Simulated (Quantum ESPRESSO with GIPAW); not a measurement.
# Working through the 17O shielding tensor of WO3

A GIPAW calculation (PBEsol, plane-wave PAW, Quantum ESPRESSO with GIPAW in a patched development version; no macroscopic shape term) gives this shielding tensor, in ppm and Cartesian axes, for one O site of WO3 (atom 2; bound to W2; site symmetry 4/mmm):

```
    -89.51        0.00        0.00
      0.00     -505.80        0.00
      0.00        0.00     -505.80
```

The cell is the Pm-3m form of a database entry, static and at 0 K, with no spin-orbit coupling beside its heavy atoms.

**Task.** Find the isotropic shielding, the principal values, span and skew, and the reduced anisotropy and asymmetry.

1. The isotropic value is a third of the trace: (-89.51 − 505.80 − 505.80) / 3 = -367.0 ppm.

2. Line positions depend to first order on the symmetric part alone, (σ + σᵀ)/2, which here differs from the tensor by rounding at most. Less the isotropic value it is

```
    277.53        0.00        0.00
      0.00     -138.76        0.00
      0.00        0.00     -138.76
```

3. For this traceless matrix D, let p = tr(D²)/6 = 19255 and q = det(D)/2 = 2671924. With φ = arccos(q / p^(3/2)) / 3 = 0.00°, the eigenvalues are 2√p cos(φ + 120°·m): 277.5, -138.8 and -138.8. So σ11 = -505.8, σ22 = -505.8 and σ33 = -89.5 ppm.

4. Span Ω = σ33 − σ11 = 416.3 ppm. Skew κ = 3(σ_iso − σ22)/Ω = 1.00.

5. In the Haeberlen order, zz is the value farthest from σ_iso (-89.5), yy the nearest (-505.8). The reduced anisotropy is σ_zz − σ_iso = 277.5 ppm and η = (σ_yy − σ_xx)/(σ_zz − σ_iso) = 0.00. η = 0 and κ = ±1 follow from the axis through the site.

6. From the shielding alone, a static powder pattern of a rigid site is 416.3 ppm wide, with its peak 416.3 ppm from the most shielded edge; the quadrupolar coupling of this nucleus reshapes it and can swamp it.

Measured cost of this study's runs, whether or not they are used above (PBEsol, WO3, 4 atoms, k-mesh 12×12×12, cutoff 60 Ry), all on 4 MPI ranks of Arm Neoverse V2, shared host:

| program | run | wall time |
| --- | --- | --- |
| Quantum ESPRESSO's pw.x | SCF | 81 s |
| Quantum ESPRESSO's gipaw.x | NMR shieldings | 6.2 min |

Each time is that of one step. Some steps read the files of earlier runs, which need not all be listed here.

[Banner, clock, file and message-heading lines were taken out of the pw.x and gipaw.x logs.]

[Logs are printed without paths, hosts, clocks, repeated set-up lines and the standing remarks that a program may print on its own settings, such as how far it seeks lower states.]

[Hosts, paths, dates, database ids (printed as entryN), source tags and the programs' standing remarks are cut or masked in the printed files.]

[This study's Quantum ESPRESSO runs used a patched development version (8.0dev).]
